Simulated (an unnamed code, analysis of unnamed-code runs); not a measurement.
# Li2Si2O5 (Ccc2): V_O (site 2), q = +1

Wanted: the geometry of V_O (site 2) at charge +1 in Li2Si2O5 (Ccc2), and the states that it brings. We take a cell of 144 host atoms with 1 O taken out.

Calculated with the unnamed code; plane-wave PAW DFT, PBEsol; relaxation and single points of a defect supercell at fixed charge in a uniform background.

### Step 1. Starting point

The cell holds 143 atoms: 32 Li, 32 Si and 79 O. Its edges and angles: a = 11.652 Å, b = 14.671 Å, c = 9.579 Å, α = 90.0°, β = 90.0°, γ = 90.0°. It derives from Li2Si2O5 (space group Ccc2). Nearest the centre at fractional (0.453, 0.363, 0.465): Si16 at 1.66 Å, Si118 at 1.66 Å, Li39 at 2.04 Å, O102 at 2.64 Å, O138 at 2.64 Å, O132 at 2.65 Å, O24 at 2.67 Å, O22 at 2.67 Å. The cell carries charge +1.

Known beforehand: the electronic dielectric constant, (2.52, 2.54, 2.57), and the static one, (5.05, 4.97, 5.61), from a response run on this crystal (DFPT, PBEsol) at that run's own cell.

The cell's shortest repeat is 9.6 Å.

The run is spin-polarised, with the moment locked to 1 μB.

### Step 2. Geometry, PBEsol

Each atom starts 0.08 Å or so off its site in a random direction. Forces are taken at the zone centre alone. The cell holds 1 electron fewer than the neutral one, with a uniform background that keeps it neutral on the whole. The electron count is odd, so at least one spin is unpaired; this run locks the moment at 1 μB.

qp1_M1.relax_smeared/input.yaml reads:

```yaml
crystal:
  lattice:
    - [-5.82605845, 0.0, 0.0]
    - [0.0, 14.67097031, 0.0]
    - [0.0, 0.0, -4.78970753]
  atoms:
    - { symbol: Li, position: [0.1520884, 0.05748751, 0.5963174] }
    - { symbol: Li, position: [0.6520884, 0.55748751, 0.5963174] }
    - { symbol: Li, position: [0.1520884, 0.94251249, 0.0963174] }
    - { symbol: Li, position: [0.6520884, 0.44251249, 0.0963174] }
    - { symbol: Li, position: [0.3479116, 0.55748751, 0.0963174] }
    - { symbol: Li, position: [0.8479116, 0.05748751, 0.0963174] }
    - { symbol: Li, position: [0.3479116, 0.44251249, 0.5963174] }
    - { symbol: Li, position: [0.8479116, 0.94251249, 0.5963174] }
    - { symbol: Si, position: [0.34408784, 0.14774883, 0.09358496] }
    - { symbol: Si, position: [0.84408784, 0.64774883, 0.09358496] }
    - { symbol: Si, position: [0.15591216, 0.35225117, 0.09358496] }
    - { symbol: Si, position: [0.65591216, 0.85225117, 0.09358496] }
    - { symbol: Si, position: [0.15591216, 0.64774883, 0.59358496] }
    - { symbol: Si, position: [0.65591216, 0.14774883, 0.59358496] }
    - { symbol: Si, position: [0.34408784, 0.85225117, 0.59358496] }
    - { symbol: Si, position: [0.84408784, 0.35225117, 0.59358496] }
    - { symbol: O, position: [0.33174718, 0.57100984, 0.49888785] }
    - { symbol: O, position: [0.83174718, 0.07100984, 0.49888785] }
    - { symbol: O, position: [0.33174718, 0.42899016, 0.99888785] }
    - { symbol: O, position: [0.83174718, 0.92899016, 0.99888785] }
    - { symbol: O, position: [0.25, 0.75, 0.53445223] }
    - { symbol: O, position: [0.75, 0.25, 0.53445223] }
    - { symbol: O, position: [0.16825282, 0.92899016, 0.49888785] }
    - { symbol: O, position: [0.66825282, 0.42899016, 0.49888785] }
    - { symbol: O, position: [0.25, 0.25, 0.03445223] }
    - { symbol: O, position: [0.75, 0.75, 0.03445223] }
    - { symbol: O, position: [0.40512966, 0.8628393, 0.93031634] }
    - { symbol: O, position: [0.90512966, 0.3628393, 0.93031634] }
    - { symbol: O, position: [0.40512966, 0.1371607, 0.43031634] }
    - { symbol: O, position: [0.90512966, 0.6371607, 0.43031634] }
    - { symbol: O, position: [0.09487034, 0.3628393, 0.43031634] }
    - { symbol: O, position: [0.59487034, 0.8628393, 0.43031634] }
    - { symbol: O, position: [0.09487034, 0.6371607, 0.93031634] }
    - { symbol: O, position: [0.59487034, 0.1371607, 0.93031634] }
    - { symbol: O, position: [0.16825282, 0.07100984, 0.99888785] }
    - { symbol: O, position: [0.66825282, 0.57100984, 0.99888785] }
  supercell: [2, 1, 2]
  defects: [{ vacancy: 27 }]
total_charge: 1
basis:
  ecutwfc: 420
  xc_grid: 2
hamiltonian:
  xc: pbesol
kpoints:
  mp_grid: { grid: [1, 1, 1] }
magnetization:
  spin_polarized: true
  initial_magnetization: 1
  spin_locking: { lock_magnetization: hard }
scf:
  occupations: { method: fermi_dirac, width: 0.01 }
  max_iter: 60
output:
  forces: true
  charged_corrections: { epsilon: [2.52, 2.54, 2.57], static_epsilon: [5.05, 4.97, 5.61] }
relax:
  f_tol: 0.01
  max_steps: 80
  random_displacement: { amplitude: 0.08, seed: 7 }
checkpoint:
  write: "../qp1_M1.relax_smeared.run"
  compress: false
  write_wavefunctions: true
  write_every: 100000
```

Started as:

```
dft run input.yaml --threads 4 --pin off --max-ram 15073MiB --backend cpu --events-out ev --progress --plain --runs-dir out
```

Numbers of over 12 decimals in the logs are rounded to 6 here.

The program printed:

```text
[... repeated set-up lines and file paths are left out, and long positions are rounded to six places ...]
Engine: dft, aarch64-unknown-linux-gnu
Pseudopotentials: kind: paw
Pseudopotential: Li, paw, valence charge 3, recommended cutoff 420 eV (normal), Li.paw
Pseudopotential: Si, paw, valence charge 4, recommended cutoff 420 eV (normal), Si.paw
Pseudopotential: O, paw, valence charge 6, recommended cutoff 420 eV (normal), O.paw
Functional definition: PBEsol
  exchange = pbesol_x
  correlation = pbesol_c
Crystal: 143 atoms, lattice volume = 1637.581 Å³
Basis set: ecut = 420 eV, 31987 PW (Γ), exchange–correlation on 160×200×144 points (8 copies of the dense FFT grid, shifted against one another)
Bands: 492, of which v1, the nominal top of the filled ones, is band 349 counted from 1 (348 counted from 0)
Symmetry: 1 space group operations
k-points: 1
Non-local potential: Li, projectors of the file, l = 0: 3, l = 1: 2, l = 2: 1
Non-local potential: Si, projectors of the file, l = 0: 2, l = 1: 2, l = 2: 2
Non-local potential: O, projectors of the file, l = 0: 2, l = 1: 2, l = 2: 1
PAW form: soft (Blöchl's): semilocal exchange-correlation on the pseudo side does not see the compensation charge
PAW frozen core: Si, regenerated for the run's functional, and the local potential with it (the file was generated under x = pbe(κ = 0.804, μ = 0.219515), c = pbe(β = 0.066725))
PAW frozen core: O, regenerated for the run's functional, and the local potential with it (the file was generated under x = pbe(κ = 0.804, μ = 0.219515), c = pbe(β = 0.066725))
PAW one-centre angular grid: Li, 110 points (default); XC on 64 Gauss nodes
PAW one-centre angular grid: Si, 110 points (default); XC on 64 Gauss nodes
PAW one-centre angular grid: O, 110 points (default); XC on 64 Gauss nodes
Initial density: superposition of atomic densities (chi_scale 0.1, normalization cell, long waves kept (reshape's long-wave potential 0.46 eV rms))
Starting moments: Σ|m| = 1 μB on 143 of 143 sites
Initial wavefunctions: pseudopotential atomic-orbital guess
Functional: x = pbesol(κ = 0.804, μ = 0.123457), c = pbesol(β = 0.046)
SCF iter   1: F=—  HF=-70945.231229 eV  |F-HF|=—  |Δ(HF+E_count)|=         —  Δρ=5.58e-2 (↑5.51e-2 ↓5.58e-2)  dr2=2.67e2  dr2_m=1.18e-1  M=1.000 μB ∫|m|=1.041 μB  β_m=0.30  ethr=3.10e-3  ⟨swp⟩=6.0  Hψ=4354  notcnv=0  defer=110
preconditioner: auto → Resta (q_TF=auto, 2.366 Å⁻¹)  ε∞=2.8  [insulator: Δε(μ)=1.469 eV  Ē_g=17.042 eV  σ=0.010 eV  W_gap=1.00  n_scr=368 (ndim 8)  ℏωp=23.1 eV  f_vac=0.005  D(μ)=0.00/eV (n_scr^D=0)  ε∞_Penn≈2.8]
spin=Collinear: Resta preconditioning applied to the charge; magnetization (m = ρ↑ − ρ↓) channel mixes plain (no charge-response kernel on spin).
SCF iter   2: F=—  HF=-70884.453299 eV  |F-HF|=—  |Δ(HF+E_count)|=    6.08e1  Δρ=2.69e-2 (↑2.65e-2 ↓2.69e-2)  dr2=7.95e1  dr2_m=6.17e-2  M=1.000 μB ∫|m|=1.033 μB  β_m=0.43  ethr=3.10e-3  ⟨swp⟩=3.0  Hψ=1783  notcnv=0  defer=278
SCF iter   3: F=—  HF=-70862.151759 eV  |F-HF|=—  |Δ(HF+E_count)|=    2.23e1  Δρ=1.21e-2 (↑1.19e-2 ↓1.21e-2)  dr2=9.95e0  dr2_m=8.98e-3  M=1.000 μB ∫|m|=1.034 μB  β_m=0.63  ethr=3.10e-3  ⟨swp⟩=3.0  Hψ=1626  notcnv=0  defer=277
SCF iter   4: F=—  HF=-70859.552328 eV  |F-HF|=—  |Δ(HF+E_count)|=    2.60e0  Δρ=3.28e-3 (↑2.76e-3 ↓3.28e-3)  dr2=8.41e-1  dr2_m=6.99e-3  M=1.000 μB ∫|m|=1.062 μB  β_m=0.67  ethr=1.43e-3  ⟨swp⟩=4.0  Hψ=1747  notcnv=0  defer=276
SCF iter   5: F=—  HF=-70859.653307 eV  |F-HF|=—  |Δ(HF+E_count)|=   1.01e-1  Δρ=9.25e-3 (↑1.67e-3 ↓9.25e-3)  dr2=4.29e0  dr2_m=2.71e-1  M=1.000 μB ∫|m|=1.141 μB  β_m=0.67  ethr=1.21e-4  ⟨swp⟩=4.0  Hψ=1346  notcnv=0  defer=276
SCF iter   6: F=—  HF=-70859.645501 eV  |F-HF|=—  |Δ(HF+E_count)|=   7.81e-3  Δρ=3.01e-3 (↑1.58e-3 ↓3.01e-3)  dr2=4.67e-1  dr2_m=1.95e-2  M=1.000 μB ∫|m|=1.084 μB  β_m=0.54  ethr=1.21e-4  ⟨swp⟩=3.0  Hψ=1663  notcnv=0  defer=276
SCF iter   7: F=—  HF=-70859.612521 eV  |F-HF|=—  |Δ(HF+E_count)|=   3.30e-2  Δρ=2.15e-3 (↑4.45e-4 ↓2.15e-3)  dr2=2.44e-1  dr2_m=1.64e-2  M=1.000 μB ∫|m|=1.083 μB  β_m=0.69  ethr=6.70e-5  ⟨swp⟩=3.0  Hψ=1285  notcnv=0  defer=276
SCF iter   8: F=—  HF=-70859.607291 eV  |F-HF|=—  |Δ(HF+E_count)|=   5.23e-3  Δρ=1.80e-3 (↑2.69e-4 ↓1.80e-3)  dr2=1.54e-1  dr2_m=1.03e-2  M=1.000 μB ∫|m|=1.077 μB  β_m=0.63  ethr=3.50e-5  ⟨swp⟩=3.0  Hψ=726  notcnv=0  defer=276
SCF iter   9: F=—  HF=-70859.594723 eV  |F-HF|=—  |Δ(HF+E_count)|=   1.26e-2  Δρ=1.35e-3 (↑1.50e-4 ↓1.35e-3)  dr2=8.99e-2  dr2_m=6.78e-3  M=1.000 μB ∫|m|=1.071 μB  β_m=0.60  ethr=2.21e-5  ⟨swp⟩=3.0  Hψ=744  notcnv=0  defer=276
SCF iter  10: F=—  HF=-70859.587516 eV  |F-HF|=—  |Δ(HF+E_count)|=   7.21e-3  Δρ=8.48e-4 (↑8.23e-5 ↓8.48e-4)  dr2=2.39e-2  dr2_m=2.81e-3  M=1.000 μB ∫|m|=1.061 μB  β_m=0.80  ethr=1.29e-5  ⟨swp⟩=3.0  Hψ=742  notcnv=0  defer=276
SCF iter  11: F=—  HF=-70859.584731 eV  |F-HF|=—  |Δ(HF+E_count)|=   2.78e-3  Δρ=4.55e-4 (↑1.78e-4 ↓4.55e-4)  dr2=7.93e-3  dr2_m=7.28e-4  M=1.000 μB ∫|m|=1.059 μB  β_m=0.73  ethr=3.43e-6  ⟨swp⟩=2.0  Hψ=1214  notcnv=0  defer=276
SCF iter  12: F=—  HF=-70859.588169 eV  |F-HF|=—  |Δ(HF+E_count)|=   3.44e-3  Δρ=2.30e-3 (↑1.39e-4 ↓2.30e-3)  dr2=2.57e-1  dr2_m=1.86e-2  M=1.000 μB ∫|m|=1.060 μB  β_m=0.46  ethr=1.14e-6  ⟨swp⟩=2.0  Hψ=1632  notcnv=0  defer=276  recentre
SCF iter  13: F=—  HF=-70859.584429 eV  |F-HF|=—  |Δ(HF+E_count)|=   3.74e-3  Δρ=3.53e-4 (↑7.06e-5 ↓3.53e-4)  dr2=5.92e-3  dr2_m=4.10e-4  M=1.000 μB ∫|m|=1.059 μB  β_m=0.48  ethr=1.14e-6  ⟨swp⟩=3.0  Hψ=1208  notcnv=0  defer=276
SCF iter  14: F=—  HF=-70859.584085 eV  |F-HF|=—  |Δ(HF+E_count)|=   3.45e-4  Δρ=2.26e-4 (↑2.41e-5 ↓2.26e-4)  dr2=1.82e-3  dr2_m=1.81e-4  M=1.000 μB ∫|m|=1.058 μB  β_m=0.40  ethr=8.49e-7  ⟨swp⟩=2.0  Hψ=718  notcnv=0  defer=276
SCF iter  15: F=—  HF=-70859.583664 eV  |F-HF|=—  |Δ(HF+E_count)|=   4.21e-4  Δρ=2.44e-4 (↑1.86e-5 ↓2.44e-4)  dr2=3.18e-3  dr2_m=2.26e-4  M=1.000 μB ∫|m|=1.058 μB  β_m=0.52  ethr=2.61e-7  ⟨swp⟩=1.5  Hψ=716  notcnv=0  defer=276
SCF iter  16: F=—  HF=-70859.583540 eV  |F-HF|=—  |Δ(HF+E_count)|=   1.24e-4  Δρ=1.21e-4 (↑8.94e-6 ↓1.21e-4)  dr2=5.11e-4  dr2_m=5.51e-5  M=1.000 μB ∫|m|=1.057 μB  β_m=0.52  ethr=2.61e-7  ⟨swp⟩=1.5  Hψ=720  notcnv=0  defer=276
SCF iter  17: F=—  HF=-70859.583527 eV  |F-HF|=—  |Δ(HF+E_count)|=   1.25e-5  Δρ=9.21e-5 (↑9.34e-6 ↓9.21e-5)  dr2=3.98e-4  dr2_m=3.11e-5  M=1.000 μB ∫|m|=1.057 μB  β_m=0.42  ethr=7.33e-8  ⟨swp⟩=2.0  Hψ=1203  notcnv=0  defer=276
[...]
relax step   1: F+E_penalty+E_count = -70859.58349940 eV  Δ(F+E_penalty+E_count) = +0.000e0 eV  max|allowed force component| = 7.636e0 eV/Å  Δτ_max = 0.0000 Å  (20 SCF iters, dr2 threshold 2.50e-6 eV, accepted)
[... the SCF cycles and remarks between the steps are left out from here to the last step ...]
relax step   2: F+E_penalty+E_count = -70866.85217641 eV  Δ(F+E_penalty+E_count) = -7.269e0 eV  max|allowed force component| = 4.451e0 eV/Å  Δτ_max = 0.1086 Å  (7 SCF iters, dr2 threshold 1.00e-4 eV, accepted)
relax step   3: F+E_penalty+E_count = -70871.38071482 eV  Δ(F+E_penalty+E_count) = -4.529e0 eV  max|allowed force component| = 6.279e-1 eV/Å  Δτ_max = 0.2000 Å  (7 SCF iters, dr2 threshold 1.00e-4 eV, accepted)
relax step   4: F+E_penalty+E_count = -70871.55256053 eV  Δ(F+E_penalty+E_count) = -1.718e-1 eV  max|allowed force component| = 4.360e-1 eV/Å  Δτ_max = 0.2000 Å  (7 SCF iters, dr2 threshold 2.46e-5 eV, accepted)
relax step   5: F+E_penalty+E_count = -70871.44223499 eV  Δ(F+E_penalty+E_count) = +1.103e-1 eV  max|allowed force component| = 5.039e-1 eV/Å  Δτ_max = 0.2000 Å  (7 SCF iters, dr2 threshold 1.19e-5 eV, rejected (line search))
relax step   6: F+E_penalty+E_count = -70871.63812550 eV  Δ(F+E_penalty+E_count) = -8.556e-2 eV  max|allowed force component| = 1.550e-1 eV/Å  Δτ_max = 0.1000 Å  (9 SCF iters, accepted)
relax step   7: F+E_penalty+E_count = -70871.65121830 eV  Δ(F+E_penalty+E_count) = -1.309e-2 eV  max|allowed force component| = 1.068e-1 eV/Å  Δτ_max = 0.0263 Å  (6 SCF iters, dr2 threshold 3.03e-6 eV, accepted)
relax step   8: F+E_penalty+E_count = -70871.65398561 eV  Δ(F+E_penalty+E_count) = -2.767e-3 eV  max|allowed force component| = 6.320e-2 eV/Å  Δτ_max = 0.0130 Å  (6 SCF iters, dr2 threshold 1.44e-6 eV, accepted)
relax step   9: F+E_penalty+E_count = -70871.65578076 eV  Δ(F+E_penalty+E_count) = -1.795e-3 eV  max|allowed force component| = 8.301e-3 eV/Å  Δτ_max = 0.0072 Å  (5 SCF iters, dr2 threshold 1.40e-6 eV, accepted)
iter 1 solved again at ethr=1.81e-10 eV; its pass at ethr=3.10e-3 eV (dr2=1.26e-6 eV) is discarded
SCF iter   1: F=—  HF=-70871.655782 eV  |F-HF|=—  |Δ(HF+E_count)|=         —  Δρ=5.12e-6 (↑5.02e-6 ↓5.12e-6)  dr2=1.26e-6  dr2_m=2.60e-9  M=1.000 μB ∫|m|=1.045 μB  β_m=0.30  ethr=1.81e-10  ⟨swp⟩=1.0  Hψ=2730  notcnv=0  defer=279
SCF iter   2: F=—  HF=-70871.655781 eV  |F-HF|=—  |Δ(HF+E_count)|=   1.95e-7  Δρ=1.99e-6 (↑1.99e-6 ↓1.94e-6)  dr2=2.05e-7  dr2_m=9.10e-10  M=1.000 μB ∫|m|=1.045 μB  β_m=0.37  ethr=1.81e-10  ⟨swp⟩=2.0  Hψ=1232  notcnv=0  defer=279
SCF iter   3: F=-70871.655781 eV  HF=-70871.655781 eV  |F-HF|=5.04e-8  |Δ(HF+E_count)|=   4.16e-8  Δρ=9.00e-7 (↑8.96e-7 ↓9.00e-7)  dr2=5.88e-8  dr2_m=4.03e-10  M=1.000 μB ∫|m|=1.045 μB  ethr=1.43e-11  ⟨swp⟩=3.0  Hψ=2244  notcnv=0
SCF 10 converged in 3 iterations: F = -70871.655781 eV  dr2 = 5.88e-8
relax step  10: F+E_penalty+E_count = -70871.65578147 eV  Δ(F+E_penalty+E_count) = -7.140e-7 eV  max|allowed force component| = 8.296e-3 eV/Å  Δτ_max = 0.0000 Å  (3 SCF iters, accepted)
NSCF: frozen V_eff on 1 k-points
the band table was solved once a step of the walk had ended and its energy, with any forces and stress, was formed, with the checks that follow a solve (4132 applications of the Hamiltonian). They found nothing against the state; [...]
SCF converged after 3 iterations
Magnetization: 1.0000 μB (349.0000 up, 348.0000 down)
Absolute magnetization: 1.0487 μB (∫|ρ↑−ρ↓|, with the PAW one-centre terms)
Spin contamination: 0.0018 ħ² per cell (⟨S²⟩ above its minimum at these occupations)
Per-site moments (μB) at R_I (Å): [(3.702871136726976e-5, 0.797084), (-8.5136637561713e-5, 0.790737), (-9.00211223447328e-7, 0.797842), [... 140 left out ...]
Free energy (F): -70871.655781 eV
Harris-Foulkes:  -70871.655781 eV  (|F-HF|=5.04e-8)
Internal energy: -70871.655781 eV  (E = F + TS)
E sigma→0 (E₀):  -70871.655781 eV
Fermi energy:    3.428131 (↑ 5.277941, ↓ 3.304883) eV
--- Per-component energies (eV) ---
  E_band       = -4986.374536
  E_kinetic    = 16181.193639
  E_local      = -41488.298952  (includes V_loc(G=0)·N_el)
  E_nonlocal   = 3543.212095
  E_hartree    = 14771.124889
  E_xc         = -7912.983217
  E_vxc        = -9414.400116  (∫ρ·V_xc dr)
  E_paw        = -28694.632112  (= ΣΔE_a)
  E_vpaw       = -3350.531829  (= ΣTr[D̂ρ^β])
  E_aug_tail   = 0.201646  (compensation charges beyond the density's cutoff)
  E_ewald      = -27275.271455
  E_core_change = 3.797686  (= ΣΔE_core)
  E_smearing   = -0.000000  (= −TS)
  E_closure    = -0.000000  (closes the sum)
  E_deformation_potential = 12.898813  (in the stress; not in F)
  Σ components = -70871.655781   (vs F -70871.655781, Δ=0.00e0)
--- Forces (eV/Å), atoms counted from 1 ---
  atom   1  Li     0.00058951    -0.00118874    -0.00000283
  atom   2  Li    -0.00054942     0.00131732     0.00120296
  [... 13 atoms left out ...]
  atom  16  Si    -0.00553526     0.00096231    -0.00487792
  [... 5 atoms left out ...]
  atom  22  O      0.00616933    -0.00439542     0.00587504
  [... 1 atom left out ...]
  atom  24  O      0.00428112    -0.00034054    -0.00336149
  [... 14 atoms left out ...]
  atom  39  Li     0.00053785     0.00464233     0.00415024
  [... 11 atoms left out ...]
  atom  51  Si    -0.00157279     0.00325402    -0.00204645
  [... 38 atoms left out ...]
  atom  90  O      0.00129317    -0.00215996    -0.00292289
  [... 11 atoms left out ...]
  atom 102  O     -0.00291878    -0.00032988    -0.00052941
  [... 15 atoms left out ...]
  atom 118  Si     0.00346974    -0.00068198     0.00750799
  [... 13 atoms left out ...]
  atom 132  O     -0.00829586    -0.00147629     0.00052498
  [... 5 atoms left out ...]
  atom 138  O     -0.00321957    -0.00334181    -0.00489743
  [... 5 atoms left out ...]
  max |Σ_I F_I| component: 3.74e-5 eV/Å
--- Charged-cell corrections in eV (Makov–Payne, q = +1.000 e, ε = [5.050, 4.970, 5.610]) ---
  F (periodic)     = -70871.655781  (uncorrected; the corrections below are reported, never added to it)
  E_corr1          = +0.311903  (monopole, q²α_M/2ε̄L, of the cell on which ε is isotropic)
  F Makov-Payne    = -70871.343879  (F + E_corr1; no measured alignment; for a localised charge, not one spread in a band: unchecked)
  no potential alignment in this run, which stands beside a crystal: run the host's input off dft write-host-input, and read the two finished runs by dft place-levels (neither reads a slab, a wire or a sheet, whose cell leaves a vacuum)
--- Band table (eV) ---
  k-point 0 ↑: bands = ["-39.2110", "-39.0346", "-38.9548", "-38.8872", [... 484 left out ...] "14.6085", "14.6583", "14.7322", "14.7937"]
  k-point 0 ↓: bands = ["-39.2092", "-39.0327", "-38.9520", "-38.8869", [... 484 left out ...] "14.6155", "14.6733", "14.7468", "14.8005"]
--- Relaxed structure (10 steps of the walk, 9 accepted, 0 SCFs on fresh bases) ---
  F+E_penalty+E_count = -70871.65578147 eV   max|allowed force component| = 8.296e-3 eV/Å
  atoms:
    - { symbol: Li, position: [0.075002, 0.057849, 0.297336] }
    - { symbol: Li, position: [0.326060, 0.562322, 0.302784] }
    [... 13 atoms left out ...]
    - { symbol: Si, position: [0.433173, 0.349335, 0.297730] }
    [... 5 atoms left out ...]
    - { symbol: O, position: [0.385017, 0.247856, 0.287053] }
    [... 1 atom left out ...]
    - { symbol: O, position: [0.344174, 0.429073, 0.275318] }
    [... 14 atoms left out ...]
    - { symbol: Li, position: [0.313157, 0.450308, 0.552074] }
    [... 11 atoms left out ...]
    - { symbol: Si, position: [0.417422, 0.351398, 0.793819] }
    [... 38 atoms left out ...]
    - { symbol: O, position: [0.660234, 0.430643, 0.488889] }
    [... 11 atoms left out ...]
    - { symbol: O, position: [0.552717, 0.361367, 0.210213] }
    [... 15 atoms left out ...]
    - { symbol: Si, position: [0.583480, 0.349586, 0.542377] }
    [... 13 atoms left out ...]
    - { symbol: O, position: [0.621881, 0.247300, 0.511345] }
    [... 5 atoms left out ...]
    - { symbol: O, position: [0.539546, 0.364074, 0.702552] }
    [... 5 atoms left out ...]
```

Wall time 12 min (4 threads of Arm Neoverse N1, shared host); peak memory 4.4 GiB.

Step by step:

```csv
step,energy less that of the first step (eV),largest force component (eV/Å)
1,0.0000,7.6364
2,-7.2687,4.4510
3,-11.7972,0.6279
4,-11.9691,0.4360
5,-11.8587,0.5039
6,-12.0546,0.1550
7,-12.0677,0.1068
8,-12.0705,0.0632
9,-12.0723,0.0083
10,-12.0723,0.0083
```

Relaxation step 5 was tried and not accepted.

The atoms that moved most (Å, from the sites as typed, ahead of the random displacement, the mean shift of all atoms taken out):

```csv
atom,dx,dy,dz,length
O24,-0.118,0.000,-0.250,0.277
O22,-0.118,-0.033,-0.192,0.228
Li39,0.149,0.113,-0.040,0.191
O138,0.091,0.017,0.119,0.150
Si16,-0.131,-0.044,-0.011,0.139
O90,0.064,0.023,0.099,0.120
Li78,-0.030,0.034,0.088,0.099
O28,-0.029,0.085,-0.018,0.092
```

The largest force component ends at 0.0083 eV/Å, within the tolerance of 0.01 eV/Å. The energy fell by 12.07 eV, counted from the randomly displaced start.

Neighbours of the ideal centre at the end:

```csv
atom,distance (Å)
Si16,1.632
Si118,1.706
Li39,2.231
O24,2.418
O138,2.490
O22,2.525
O90,2.626
O132,2.638
```

(Part 1 of 2 ends here.)

[Logs are printed without paths, hosts, clocks, repeated set-up lines and the standing remarks that a program may print on its own settings, such as how far it seeks lower states.]

[Hosts, paths, dates, database ids (printed as entryN), source tags and the programs' standing remarks are cut or masked in the printed files.]

[A defect's name tells the site on which it was built; relaxed atoms can leave that site.]

[For some hosts the program warned that the k-mesh of the response run may be too coarse for force constants and the static dielectric constant; such warnings are not shown here.]
